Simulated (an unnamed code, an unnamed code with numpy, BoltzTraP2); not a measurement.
# KCrO2: deformation potentials from strained cells

What does a small strain do to the gap and valleys of KCrO2? The cell was relaxed beforehand at this level; its volume lies 0.1 % over that of the starting entry.

Calculated with the unnamed code; DFT PBEsol+U, scalar-relativistic, plane waves, PAW.

Report form: the programs' logs are mostly left out.

**1. Starting point**

The structure is trigonal, space group R-3m (No. 166). The conventional cell has a = 3.068 Å, b = 3.068 Å, c = 17.636 Å, α = 90.00°, β = 90.00°, γ = 120.00°. Nearest to K lie 6 O at 2.62 Å. Cr has 6 O at 2.04 Å nearest. Nearest to O lie 3 Cr at 2.04 Å and 3 K at 2.62 Å. Farther neighbours and most contacts between anions are not listed.

**2. Tighter thresholds**

The runs that follow take small differences, which need a base closer to rest than an ordinary relaxation gives.

input.yaml

```yaml
crystal:
  lattice:
    - [1.5337682749, 0.8855213621, 5.8785255615]
    - [-1.5337682749, 0.8855213621, 5.8785255615]
    - [0.0, -1.771043217, 5.8785254872]
  atoms:
    - { symbol: K, position: [1.0, 0.0, 0.0] }
    - { symbol: Cr, position: [0.5, 0.5, 0.5], spin: 2.79 }
    - { symbol: O, position: [0.2237016151, 0.2237016151, 0.2237016151] }
    - { symbol: O, position: [0.7762983849, 0.7762983849, 0.7762983849] }
kpoints:
  mp_grid: { grid: [9, 9, 9] }
hamiltonian:
  xc: pbesol
  hubbard: { sites: [{ species: Cr, l: d, u_eff: 3.7 }] }
scf:
  occupations: { method: gaussian, width: 0.02 }
output:
  forces: true
  stress: true
  eigenvalues: true
  populations: true
  write_density: true
  write_potential: true
  elf: true
  volumetric_format: npy
magnetization:
  spin_polarized: true
relax:
  adjacent_minimum: "off"
  f_tol: 0.001
  max_steps: 60
  cell: { stress_tol: 0.01 }
```

On the command line:

```
$ dft run input.yaml --threads 2 --pin off --max-ram 5120MiB --backend cpu --events-out ev --progress --plain --runs-dir out
```

Wall time 16 s (2 threads of Intel Xeon Platinum 8559C (Emerald Rapids), shared host); peak memory 0.62 GiB.

Little changed from the start: no atom moved by 0.005 Å and no cell edge by 0.1 %.

This step gave:

* free energy: -5986.9680 eV
* magnetization: 3.000 μB
* absolute magnetization: 3.263 μB
* site moments: 4.61e-4, 2.536, -0.04948, -0.04948 μB
* pressure: -8.00e-4 GPa
* energy per atom: -1496.7420 eV
* volume per atom: 11.98 Å³
* gap by spin: 2.848, 4.323 eV
* VBM k: 0.4444, 0.4444, -0.4444
* CBM k: 0.2222, 0.2222, 0.4444
* gap on the ground-state mesh: 2.848 eV
* direct gap on the ground-state mesh: 2.918 eV

**3. Effective masses**

Central differences along 13 directions give the curvature at each extremum. Two step lengths are used, which the caption names.

input.yaml

```yaml
crystal:
  lattice:
    - [1.5337823691, 0.8855294993, 5.8781894588]
    - [-1.5337823691, 0.8855294993, 5.8781894588]
    - [0.0, -1.7710594916, 5.8781893845]
  atoms:
    - { symbol: K, position: [1.0, 0.0, 0.0] }
    - { symbol: Cr, position: [0.5, 0.5, 0.5], spin: 2.79 }
    - { symbol: O, position: [0.2237015902, 0.2237015902, 0.2237015902] }
    - { symbol: O, position: [0.7762984098, 0.7762984098, 0.7762984098] }
kpoints:
  mp_grid: { grid: [9, 9, 9] }
hamiltonian:
  xc: pbesol
  hubbard: { sites: [{ species: Cr, l: d, u_eff: 3.7 }] }
scf:
  occupations: { method: gaussian, width: 0.01 }
  n_extra_bands: 10
output:
  eigenvalues: true
  populations: true
  eigenstates:
    kpoints:
      - [0.20340497, 0.20340497, 0.466434389]
      - [0.205357842, 0.201452098, 0.466434389]
      - [0.204532461, 0.204532461, 0.464179406]
      - [0.210889313, 0.210889313, 0.473918732]
      - [0.205583116, 0.202821337, 0.464839875]
      - [0.203988603, 0.201226824, 0.468028903]
      - [0.210078089, 0.207316311, 0.471726619]
      - [0.199493629, 0.196731851, 0.461142159]
      [... 151 more points cut here ...]
magnetization:
  spin_polarized: true
checkpoint:
  read: start.run
  write: ck
  compress: false
  write_wavefunctions: false
  write_every: 100000
```

The job ended after 6.6 s (2 threads; peak memory 0.59 GiB).

Numbers from this step:

* gap: 2.771 eV
* least direct gap at the extrema: 2.981 eV

Principal masses from central differences at 0.008 and 0.03 1/Å; none where several bands meet, where no mass tensor could be fitted or where the gap at the point is too small for a parabola. Band extrema:

```tsv
band	point	k1	k2	k3	valleys in the zone	degeneracy	E - E_VBM (eV)	direct gap there (eV)	m1 (m_e)	m2 (m_e)	m3 (m_e)	DOS mass of one valley (m_e)	conductivity mass (m_e)	non-parabolicity (1/eV)
conduction	(0.2,0.2,0.47)	0.2034	0.2034	0.4664	6	1	2.771	2.981	0.701	1.28	1.51	1.11	1.05	-
valence	(0.38,0.38,0.53)	0.377	0.377	-0.4736	6	1	0	3.155	1.1	4.03	4.81	2.77	2.19	-
valence	Γ-S_0 0.63	0	0.2154	-0.2154	6	1	-0.19	3.272	0.862	2.32	6.29	2.33	1.71	-
```

The refined gap is 2.771 eV, 77 meV under the value on the ground-state mesh, which misses an extremum.

**4. Strained cell: uniform, +0.5 %**

Uniform scaling of the cell gives the volume potentials and the stiffness against it.

The cell differs from the one that the last finished run ended in (a 6.139 → 6.170 Å, b 6.139 → 6.170 Å, c 6.139 → 6.170 Å).

input.yaml

```yaml
crystal:
  lattice:
    - [1.5414512809, 0.8899571468, 5.9075804061]
    - [-1.5414512809, 0.8899571468, 5.9075804061]
    - [0.0, -1.7799147891, 5.9075803314]
  atoms:
    - { symbol: K, position: [1.0, 0.0, 0.0] }
    - { symbol: Cr, position: [0.5, 0.5, 0.5], spin: 2.79 }
    - { symbol: O, position: [0.2237015902, 0.2237015902, 0.2237015902] }
    - { symbol: O, position: [0.7762984098, 0.7762984098, 0.7762984098] }
kpoints:
  mp_grid: { grid: [9, 9, 9] }
hamiltonian:
  xc: pbesol
  hubbard: { sites: [{ species: Cr, l: d, u_eff: 3.7 }] }
scf:
  occupations: { method: gaussian, width: 0.01 }
  n_extra_bands: 7
output:
  forces: true
  stress: true
  eigenvalues: true
  populations: true
  eigenstates:
    kpoints:
      - [-0.20340497, -0.20340497, -0.466434389]
      - [-0.20340497, -0.466434389, -0.20340497]
      - [-0.466434389, -0.20340497, -0.20340497]
      - [-0.376971323, -0.376971323, 0.473612519]
      - [-0.376971323, 0.473612519, -0.376971323]
      - [0.473612519, -0.376971323, -0.376971323]
  write_potential: true
  volumetric_format: npy
magnetization:
  spin_polarized: true
relax:
  adjacent_minimum: "off"
  f_tol: 0.002
  max_steps: 30
```

It took 20 s on 2 threads; peak memory 0.63 GiB; 38 s of CPU time.

Step by step:

```tsv
step	energy less that of the first step (eV)	largest force component (eV/Å)
1	0.0000	0.0934
2	-0.0005	0.0152
3	-0.0005	0.0005
4	-0.0005	0.0005
```

Forces are held to the 12 operations that the run works with; a distortion that breaks them can't arise in this run.

The relaxed structure:

```xyz
4
Lattice="1.5415 0.8900 5.9076 -1.5415 0.8900 5.9076 0.0000 -1.7799 5.9076" Properties=species:S:1:pos:R:3 pbc="T T T"
K     1.5415    0.8900    5.9076
Cr    0.0000    0.0000    8.8614
O     0.0000    0.0000    3.9589
O     0.0000    0.0000   13.7638
```

From the run's Fermi level; bands 1 to 35 are filled; both spin channels merged, filled and empty levels each in order. Levels at the listed points:

```tsv
k1	k2	k3	band 33 (eV)	band 34 (eV)	band 35 (eV)	band 36 (eV)	band 37 (eV)	band 38 (eV)
-0.2034	-0.2034	-0.4664	-2.228	-2.067	-1.596	1.351	2.187	2.465
-0.2034	-0.4664	-0.2034	-2.228	-2.067	-1.596	1.351	2.187	2.465
-0.4664	-0.2034	-0.2034	-2.228	-2.067	-1.596	1.351	2.187	2.465
-0.377	-0.377	0.4736	-2.626	-2.127	-1.382	1.744	2.277	2.673
-0.377	0.4736	-0.377	-2.626	-2.127	-1.382	1.744	2.277	2.673
0.4736	-0.377	-0.377	-2.626	-2.127	-1.382	1.744	2.277	2.673
```

The pressure is -1.79 GPa.

**5. Strained cell: uniform, -0.5 %**

The opposite sign, so that central differences cancel the even orders.

The cell differs from the one that the last finished run ended in (a 6.170 → 6.109 Å, b 6.170 → 6.109 Å, c 6.170 → 6.109 Å).

input.yaml, as its differences from that of step 4:

```diff
@@ -2,5 +2,5 @@
   lattice:
-    - [1.5414512809, 0.8899571468, 5.9075804061]
-    - [-1.5414512809, 0.8899571468, 5.9075804061]
-    - [0.0, -1.7799147891, 5.9075803314]
+    - [1.5261134572, 0.8811018518, 5.8487985115]
+    - [-1.5261134572, 0.8811018518, 5.8487985115]
+    - [0.0, -1.7622041942, 5.8487984376]
   atoms:
```

Run time: 19 s. Hardware: 2 threads; peak memory 0.62 GiB; 37 s of CPU time.

Relaxation path:

```tsv
step	energy less that of the first step (eV)	largest force component (eV/Å)
1	0.0000	0.0977
2	-0.0005	0.0181
3	-0.0005	0.0004
4	-0.0005	0.0004
```

Forces are held to the 12 operations that the run works with; a distortion that breaks them can't arise in this run.

The relaxed structure:

```xyz
4
Lattice="1.5261 0.8811 5.8488 -1.5261 0.8811 5.8488 0.0000 -1.7622 5.8488" Properties=species:S:1:pos:R:3 pbc="T T T"
K     1.5261    0.8811    5.8488
Cr    0.0000    0.0000    8.7732
O     0.0000    0.0000    3.9307
O     0.0000    0.0000   13.6157
```

From the run's Fermi level; bands 1 to 35 are filled; both spin channels merged, filled and empty levels each in order. Levels at the listed points:

```tsv
k1	k2	k3	band 33 (eV)	band 34 (eV)	band 35 (eV)	band 36 (eV)	band 37 (eV)	band 38 (eV)
-0.2034	-0.2034	-0.4664	-2.337	-2.119	-1.62	1.395	2.204	2.362
-0.2034	-0.4664	-0.2034	-2.337	-2.119	-1.62	1.395	2.204	2.362
-0.4664	-0.2034	-0.2034	-2.337	-2.119	-1.62	1.395	2.204	2.362
-0.377	-0.377	0.4736	-2.706	-2.203	-1.415	1.77	2.294	2.59
-0.377	0.4736	-0.377	-2.706	-2.203	-1.415	1.77	2.294	2.59
0.4736	-0.377	-0.377	-2.706	-2.203	-1.415	1.77	2.294	2.59
```

The pressure is 1.93 GPa.

**6. Strained cell: along x, +0.5 %**

A stretch along x gives the potentials and stresses for that axis.

input.yaml, as its differences from that of step 5:

```diff
@@ -2,5 +2,5 @@
   lattice:
-    - [1.5261134572, 0.8811018518, 5.8487985115]
-    - [-1.5261134572, 0.8811018518, 5.8487985115]
-    - [0.0, -1.7622041942, 5.8487984376]
+    - [1.5414512809, 0.8855294993, 5.8781894588]
+    - [-1.5414512809, 0.8855294993, 5.8781894588]
+    - [0.0, -1.7710594916, 5.8781893845]
   atoms:
```

Elapsed: 37 s, on 2 threads; peak memory 0.93 GiB.

Hardly anything moved in the relaxation; the energy changed by under 0.2 meV an atom.

From the run's Fermi level; bands 1 to 35 are filled; both spin channels merged, filled and empty levels each in order. Levels at the listed points:

```tsv
k1	k2	k3	band 33 (eV)	band 34 (eV)	band 35 (eV)	band 36 (eV)	band 37 (eV)	band 38 (eV)
-0.2034	-0.2034	-0.4664	-2.257	-2.084	-1.597	1.376	2.184	2.436
-0.2034	-0.4664	-0.2034	-2.252	-2.085	-1.606	1.359	2.196	2.437
-0.4664	-0.2034	-0.2034	-2.252	-2.085	-1.606	1.359	2.196	2.437
-0.377	-0.377	0.4736	-2.643	-2.155	-1.388	1.763	2.275	2.652
-0.377	0.4736	-0.377	-2.649	-2.151	-1.392	1.751	2.288	2.647
0.4736	-0.377	-0.377	-2.649	-2.151	-1.392	1.751	2.288	2.647
```

**7. Strained cell: along x, -0.5 %**

The same strain reversed: the difference of the two runs gives the linear term.

input.yaml, as its differences from that of step 6:

```diff
@@ -2,4 +2,4 @@
   lattice:
-    - [1.5414512809, 0.8855294993, 5.8781894588]
-    - [-1.5414512809, 0.8855294993, 5.8781894588]
+    - [1.5261134572, 0.8855294993, 5.8781894588]
+    - [-1.5261134572, 0.8855294993, 5.8781894588]
     - [0.0, -1.7710594916, 5.8781893845]
```

The job ended after 37 s (2 threads; peak memory 0.93 GiB; 72 s of CPU time).

Hardly anything moved in the relaxation; the energy changed by under 0.2 meV an atom.

From the run's Fermi level; bands 1 to 35 are filled; both spin channels merged, filled and empty levels each in order. Levels at the listed points:

```tsv
k1	k2	k3	band 33 (eV)	band 34 (eV)	band 35 (eV)	band 36 (eV)	band 37 (eV)	band 38 (eV)
-0.2034	-0.2034	-0.4664	-2.302	-2.095	-1.613	1.376	2.212	2.398
-0.2034	-0.4664	-0.2034	-2.307	-2.095	-1.604	1.393	2.201	2.398
-0.4664	-0.2034	-0.2034	-2.307	-2.095	-1.604	1.393	2.201	2.398
-0.377	-0.377	0.4736	-2.683	-2.169	-1.403	1.756	2.302	2.617
-0.377	0.4736	-0.377	-2.677	-2.173	-1.399	1.769	2.289	2.623
0.4736	-0.377	-0.377	-2.677	-2.173	-1.399	1.769	2.289	2.623
```

**8. Strained cell: along z, +0.5 %**

A stretch along z gives the potentials and stresses for that axis.

input.yaml, as its differences from that of step 7:

```diff
@@ -2,5 +2,5 @@
   lattice:
-    - [1.5261134572, 0.8855294993, 5.8781894588]
-    - [-1.5261134572, 0.8855294993, 5.8781894588]
-    - [0.0, -1.7710594916, 5.8781893845]
+    - [1.5337823691, 0.8855294993, 5.9075804061]
+    - [-1.5337823691, 0.8855294993, 5.9075804061]
+    - [0.0, -1.7710594916, 5.9075803314]
   atoms:
```

Run time: 16 s. Hardware: 2 threads; peak memory 0.63 GiB.

From the run's Fermi level; bands 1 to 35 are filled; both spin channels merged, filled and empty levels each in order. Levels at the listed points:

```tsv
k1	k2	k3	band 33 (eV)	band 34 (eV)	band 35 (eV)	band 36 (eV)	band 37 (eV)	band 38 (eV)
-0.2034	-0.2034	-0.4664	-2.283	-2.08	-1.603	1.37	2.196	2.425
-0.2034	-0.4664	-0.2034	-2.283	-2.08	-1.603	1.37	2.196	2.425
-0.4664	-0.2034	-0.2034	-2.283	-2.08	-1.603	1.37	2.196	2.425
-0.377	-0.377	0.4736	-2.661	-2.149	-1.395	1.752	2.284	2.643
-0.377	0.4736	-0.377	-2.661	-2.149	-1.395	1.752	2.284	2.643
0.4736	-0.377	-0.377	-2.661	-2.149	-1.395	1.752	2.284	2.643
```

**9. Strained cell: along z, -0.5 %**

input.yaml, as its differences from that of step 8:

```diff
@@ -2,5 +2,5 @@
   lattice:
-    - [1.5337823691, 0.8855294993, 5.9075804061]
-    - [-1.5337823691, 0.8855294993, 5.9075804061]
-    - [0.0, -1.7710594916, 5.9075803314]
+    - [1.5337823691, 0.8855294993, 5.8487985115]
+    - [-1.5337823691, 0.8855294993, 5.8487985115]
+    - [0.0, -1.7710594916, 5.8487984376]
   atoms:
```

Wall time 16 s (2 threads); peak memory 0.62 GiB.

From the run's Fermi level; bands 1 to 35 are filled; both spin channels merged, filled and empty levels each in order. Levels at the listed points:

```tsv
k1	k2	k3	band 33 (eV)	band 34 (eV)	band 35 (eV)	band 36 (eV)	band 37 (eV)	band 38 (eV)
-0.2034	-0.2034	-0.4664	-2.281	-2.106	-1.614	1.375	2.194	2.404
-0.2034	-0.4664	-0.2034	-2.281	-2.106	-1.614	1.375	2.194	2.404
-0.4664	-0.2034	-0.2034	-2.281	-2.106	-1.614	1.375	2.194	2.404
-0.377	-0.377	0.4736	-2.672	-2.181	-1.402	1.762	2.287	2.621
-0.377	0.4736	-0.377	-2.672	-2.181	-1.402	1.762	2.287	2.621
0.4736	-0.377	-0.377	-2.672	-2.181	-1.402	1.762	2.287	2.621
```

**10. Deformation potentials**

Levels of different cells share no zero. Differences between bands need none; single edges are taken against no reference.

This step: DFT PBEsol+U, scalar-relativistic, plane waves, PAW (unnamed code with numpy post-processing).

This step gave:

```
modulus for uniform scaling (Voigt)     : 123.7 GPa
longitudinal constants                  : 260.2, 260.2, 230 GPa, along x, y and z of the run's Cartesian frame, ions relaxed
volume deformation potential of the gap : -2.601 eV, dE_gap/dlnV
```

Central differences at +-0.005; hydro per unit volume strain; mean over a degenerate set; potential at the nuclei: smooth potential under a Gaussian of 0.2 Å, mean over atoms; neither reference gives absolute potentials. Deformation, by row:

```tsv
strain	band	point	kx (Å⁻¹)	ky (Å⁻¹)	kz (Å⁻¹)	dE/d(strain), from the electrostatic potential at the nuclei (eV)	the same from the deepest semicore band (eV)	lowest branch less the mean (eV)	highest branch less the mean (eV)
hydro	conduction	(0.2,0.2,0.47)	0	0.622	-0.311	-	-	-	-
hydro	valence	(0.38,0.38,0.53)	0	0.353	-0.456	-	-	-	-
xx	conduction	(0.2,0.2,0.47)	0	0.622	-0.311	-	-	-	-
xx	valence	(0.38,0.38,0.53)	0	0.353	-0.456	-	-	-	-
zz	conduction	(0.2,0.2,0.47)	0	0.622	-0.311	-	-	-	-
zz	valence	(0.38,0.38,0.53)	0	0.353	-0.456	-	-	-	-
```

One per cent more volume, by uniform scaling, moves the gap of 2.77 eV by -26 meV.

**11. What came out**

```json
{
  "modulus for uniform scaling (Voigt)": "123.7 GPa",
  "longitudinal constants": "260.2, 260.2, 230 GPa, along x, y and z of the run's Cartesian frame, ions relaxed",
  "volume deformation potential of the gap": "-2.601 eV, dE_gap/dlnV"
}
```

**Reading.** The gap changes by -2.60 eV per unit of uniform volume strain; no pressure coefficient is given, since the simple scheme used here fails for monoclinic and triclinic cells, for very soft cells and where levels near the edge can cross. Uniform shrinking of the cell opens the gap. Differences between bands need no reference. Shifts of a single edge depend on the reference, and the one used here is not absolute. The cell carries a net moment that comes from the starting order; the ground state may order otherwise, with other bands. Heavy hole masses rest on level differences of a few meV, which the changing plane-wave count disturbs at this cutoff; they can be off by a quarter. With a net moment the two band edges can belong to opposite spins, so this gap need not be an optical one.

[Launcher and loader lines and one remark on files are left out of these logs.]

[Logs are printed without paths, hosts, clocks, repeated set-up lines and the standing remarks that a program may print on its own settings, such as how far it seeks lower states.]

[Hosts, paths, dates, database ids (printed as entryN), source tags and the programs' standing remarks are cut or masked in the printed files.]
